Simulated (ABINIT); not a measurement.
An input for ABINIT 10.8.3.22 (patched build) (CaO (Fm-3m)):

```
acell 3*1.0 Angstrom
rprim 
  -0.000000000000 2.403555696000 2.403555696000
  2.403555696000 -0.000000000000 2.403555696000
  2.403555696000 2.403555696000 -0.000000000000
ntypat 2
znucl 20 8
natom 2
typat 1 2
xred 
  0.000000000000 0.000000000000 0.000000000000
  0.500000000000 0.500000000000 0.500000000000
pp_dirpath "pseudos"
pseudos "Ca.upf, O.upf"
ecut 36
ngkpt 4 4 4
nshiftk 1
shiftk 0 0 0
kptopt 1
chksymbreak 0
istwfk *1
occopt 1
irdwfk 1
optdriver 3
nband 160
ecuteps 7.9
inclvkb 2
awtr 1
symchi 1
gwcalctyp 1
nfreqre 0
nfreqim 8
gwrpacorr 1
indata_prefix "in"
outdata_prefix "out"
tmpdata_prefix "tmp"
```

```sh
abinit run.abi > log
```

Q: How long will it take on 1 MPI rank of Arm Neoverse V2, shared host, and how much memory?

It took 94 s; on shared hardware allow 47 s to 3.1 min. Peak host memory was 0.41 GiB.

[Paths, hosts, dates, memory and timing lines, banners, echoed tables and standing remarks are left out of the program output.]

[Logs are printed without paths, hosts, clocks, repeated set-up lines and the standing remarks that a program may print on its own settings, such as how far it seeks lower states.]

[Runs of the session that timed out or met a known fault of the program may be left out.]

[Hosts, paths, dates, database ids (printed as entryN), source tags and the programs' standing remarks are cut or masked in the printed files.]

[G0W0 gaps are taken among the corrected bands and points alone; a level outside them can change the order at an edge.]

[Where the unnamed code stands beside ABINIT at settings called matched, ABINIT's density can come from a denser mesh and the files from another edition; pairs whose starting gaps differed by over 0.03 eV were left out, so agreement reads better than it is.]
